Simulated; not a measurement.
# The gap of GaCuSe2 (I-42d): a ladder of methods and an error budget, part 2 of 2

The study climbs from cheap functionals to G0W0 on GaCuSe2 (I-42d) and then asks what each convergence step is worth.

Density functionals, hybrids, G0W0, plane waves, PAW. Known limits of the many-body steps: not at the basis limit; mesh may overstate the screening; screening runs away on this mesh; d shell near the gap, gap tends to lie low; no spin-orbit coupling; coarse k mesh.

So far. Step 13 (G0W0@HSE06, 4×4×4 mesh, 443 empty bands, screening to …): Against the run with 4×4×4 mesh, 443 empty bands, screening to 108 eV, PAW set soft_1 files on PBE, the gap moves by +0.66 eV, while the start moved by +1.20 eV. Step 14 (G0W0@PBE, 4×4×4 mesh, 443 empty bands, screening to 108 …): Against the run with 4×4×4 mesh, 443 empty bands, screening to 108 eV, PAW set soft_1 files, the gap moves by +0.019 eV.

In doubt: one-shot GW on d or f shells is unsure (steps 10, 11, 12, 13, 14, 15, 16), so the values of those runs are not to be relied on; masses and optical values from hybrid runs of this build are listed as unsure (step 13), which bears on the screening that GW takes from such a start.

### Step 15. G0W0@PBE, 4×4×4 mesh, 443 empty bands, screening to 108 eV, hard PAW files

Other atomic data (hard PAW) test the pseudisation: the cutoff goes from 420 to 1020 eV and the valence electrons from 128 to 144, which opens shells that were frozen.

This step: G0W0 on PBE, plane waves, PAW.

Input file input.yaml:

```yaml
crystal:
  lattice:
    - [-2.80955, 2.80955, 5.513]
    - [2.80955, -2.80955, 5.513]
    - [2.80955, 2.80955, -5.513]
  atoms:
    - { symbol: Ga, position: [0.5, 0.5, 0.0] }
    - { symbol: Ga, position: [0.25, 0.75, 0.5] }
    - { symbol: Cu, position: [0.0, 0.0, 0.0] }
    - { symbol: Cu, position: [0.75, 0.25, 0.5] }
    - { symbol: Se, position: [0.375, 0.37562, 0.50062] }
    - { symbol: Se, position: [0.62438, 0.125, 0.99938] }
    - { symbol: Se, position: [0.875, 0.87438, 0.49938] }
    - { symbol: Se, position: [0.12562, 0.625, 0.00062] }
kpoints:
  mp_grid: { grid: [4, 4, 4] }
hamiltonian:
  xc: pbe
  pseudopotentials: { kind: paw, source: dft }
scf:
  occupations: { method: fixed }
gw:
  n_empty_bands: 443
  ecut_chi: 108
  qp_bands: [v2, c2]
  qp_kpoints: band_edges
  screening: { model: contour_deformation }
```

Command:

```
> dft run input.yaml --threads 24 --pin off --max-ram 110592MiB --backend cuda --events-out ev --progress --plain --runs-dir out --devices 1 --max-vram 157GiB
```

Run time: 35 s. Hardware: 1 × NVIDIA GB200 with 24 threads of Arm Neoverse V2, shared host; peak memory 4.3 GiB.

Numbers from this step:

```yaml
bands_summed: 515
rpa_eps_infinity_on_this_mesh_eigenvalues: 44.80, 44.80, 131.4
plane_waves_in_the_screening_matrix: 445
g0w0_gap_on_the_mesh: 0.7797 eV
k_of_the_valence_top: 0, 0, 0
k_of_the_conduction_bottom: 0, 0, 0
starting_gap_on_the_mesh: 0.2346 eV
least_direct_g0w0_gap_on_the_computed_points: 0.7797 eV
```

Against the run with 4×4×4 mesh, 443 empty bands, screening to 108 eV, PAW set soft_1 files, the gap moves by +0.008 eV.

### Step 16. G0W0@LDA, 4×4×4 mesh, 443 empty bands, screening to 108 eV, PAW set soft_1 files

This step: G0W0 on LDA, plane waves, PAW; PAW set soft_1.

input.yaml, as its differences from that of step 15:

```diff
@@ -17,4 +17,4 @@
 hamiltonian:
-  xc: pbe
-  pseudopotentials: { kind: paw, source: dft }
+  xc: lda
+  pseudopotentials: { kind: paw, paw: { folder: soft_1 }, xc_functional: pbe }
 scf:
```

It took 15 s on 1 × NVIDIA GB200 with 24 threads; peak memory 2.4 GiB; 43 s of CPU time.

Numbers from this step:

| Item | Value |
| --- | --- |
| bands summed | 507 |
| RPA ε∞ on this mesh (eigenvalues) | 211.3, 211.3, 3589 |
| plane waves in the screening matrix | 445 |
| G0W0 gap on the mesh | 0.7529 eV |
| k of the valence top | 0, 0, 0 |
| k of the conduction bottom | 0, 0, 0 |
| starting gap on the mesh | 0.07640 eV |
| least direct G0W0 gap on the computed points | 0.7529 eV |

Against the run with 4×4×4 mesh, 443 empty bands, screening to 108 eV, PAW set soft_1 files on HSE06, the gap moves by −0.68 eV, while the start moved by −1.35 eV.

### Step 17. The ladder

Times are wall times on 1 × NVIDIA GB200 with 24 threads of Arm Neoverse V2, shared host, good to a factor of about two. G0W0 rows are gaps on the mesh, lowered by the amount that the mesh misses the start's edges, a rough step that assumes the same correction there.

| level | gap (eV) | least direct gap (eV) | time |
| --- | --- | --- | --- |
| PBE | 0.23 | 0.23 | 2.2 s |
| LDA | 0.08 | 0.08 | 2.2 s |
| PBE+SOC | 0.20 | 0.20 | 2.9 s |
| r2SCAN | 0.63 | 0.63 | 2.6 s |
| HSE06 | 1.43 | 1.43 | 9.7 s |
| PBE0 | 2.05 | 2.05 | 10 s |
| DDH-PBE0 | 0.83 | 0.83 | 31 s |
| G0W0@PBE (156 empty bands) | 1.07 | - | 5.7 s |
| G0W0@PBE (443 empty bands) | 0.77 | - | 15 s |
| G0W0@PBE (954 empty bands) | 0.66 | - | 59 s |
| G0W0@HSE06 (443 empty bands) | 1.43 | - | 39 s |
| G0W0@PBE (443 empty bands, plasmon pole) | 0.79 | - | 11 s |
| G0W0@PBE (443 empty bands, hard PAW) | 0.78 | - | 35 s |
| G0W0@LDA (443 empty bands) | 0.75 | - | 15 s |

### Step 18. Adding up the best estimate

| term | eV | running total (eV) |
| --- | --- | --- |
| G0W0 on the mesh, top rung | 0.663 | 0.663 |
| to the limit, by a line in one over the bands through the two top rungs | −0.109 | 0.554 |
| spin-orbit change, from PBE | −0.032 | 0.522 |

Changes that are not added in, each against a run with equal bands and cutoff:

| change | eV |
| --- | --- |
| start HSE06 | +0.66 |
| plasmon pole in place of full frequency | +0.02 |
| hard PAW files | +0.01 |
| start LDA | −0.02 |

### Step 19. What came out

```json
{
  "PBE gap": "0.23 eV, direct",
  "HSE06": "1.43 eV",
  "PBE0": "2.05 eV",
  "DDH-PBE0": "0.83 eV",
  "G0W0, top rung on the mesh": "0.66 eV",
  "best estimate, G0W0@PBE with spin-orbit change": "0.52 eV",
  "GW settings of the top rung": "4×4×4 mesh, 954 empty bands, screening to 180 eV, PAW set soft_1 files",
  "known limits": "one-shot GW, static lattice; one k mesh, untested; mesh may overstate the screening; d shell near the gap, gap tends to lie low; coarse k mesh"
}
```

What this shows: The best estimate for G0W0@PBE is 0.52 eV, direct on the mesh, against 0.20 eV at the start (both with spin-orbit coupling). The pair of rungs below gives a limit −0.01 eV away. Of the changes left open the largest, +0.66 eV, comes from starting at HSE06. Among the functionals r2SCAN comes nearest: +0.08 eV from the estimate without its spin-orbit term (0.55 eV). That ranking leans on the start chosen for G0W0. The RPA ε∞ on the GW mesh averages 75.8 against 11.2 from perturbation theory, which takes a denser mesh of its own: the GW mesh overstates the screening, which tends to leave the correction low. All runs took 4.5 min, 67 % of it in G0W0. Against experiment, by the best estimate: the gap of 0.52 eV lies −1.18 eV from the measured 1.7 eV (transport, 2018); the gap of 0.52 eV lies −1.20 eV from the measured 1.72 eV (transport, 2018). The calculation has static nuclei and no excitons; a measured gap holds zero-point and thermal motion, which mostly lowers it. Since the estimate itself misses experiment by 1.19 eV, nearness to it is no verdict on a functional. The 4×4×4 mesh is coarse for this cell (its supercell is 27 Å along the shortest edge). The RPA ε∞ on it, from the PBE start, is 45.69 and 136.08; such meshes misread the long-range screening, most where the gap is narrow. The RPA ε∞ on this mesh reaches over 25; with a narrow direct gap a coarse mesh can overstate it, and the correction is then too small. A d shell, filled or nearly so, lies near the gap. One-shot GW converges very slowly in bands there, not always from below, and on a semilocal start the gap tends to come out low; starts rich in exact exchange can overshoot instead.

[Paths, hosts, dates, memory and timing lines, banners, echoed tables and standing remarks are left out of the program output.]

[Logs are printed without paths, hosts, clocks, repeated set-up lines and the standing remarks that a program may print on its own settings, such as how far it seeks lower states.]

[Runs of the session that timed out or met a known fault of the program may be left out.]

[Cells called generated may have been cut or substituted from an entry of the Crystallography Open Database or the Materials Project.]

[Hosts, paths, dates, database ids (printed as entryN), source tags and the programs' standing remarks are cut or masked in the printed files.]
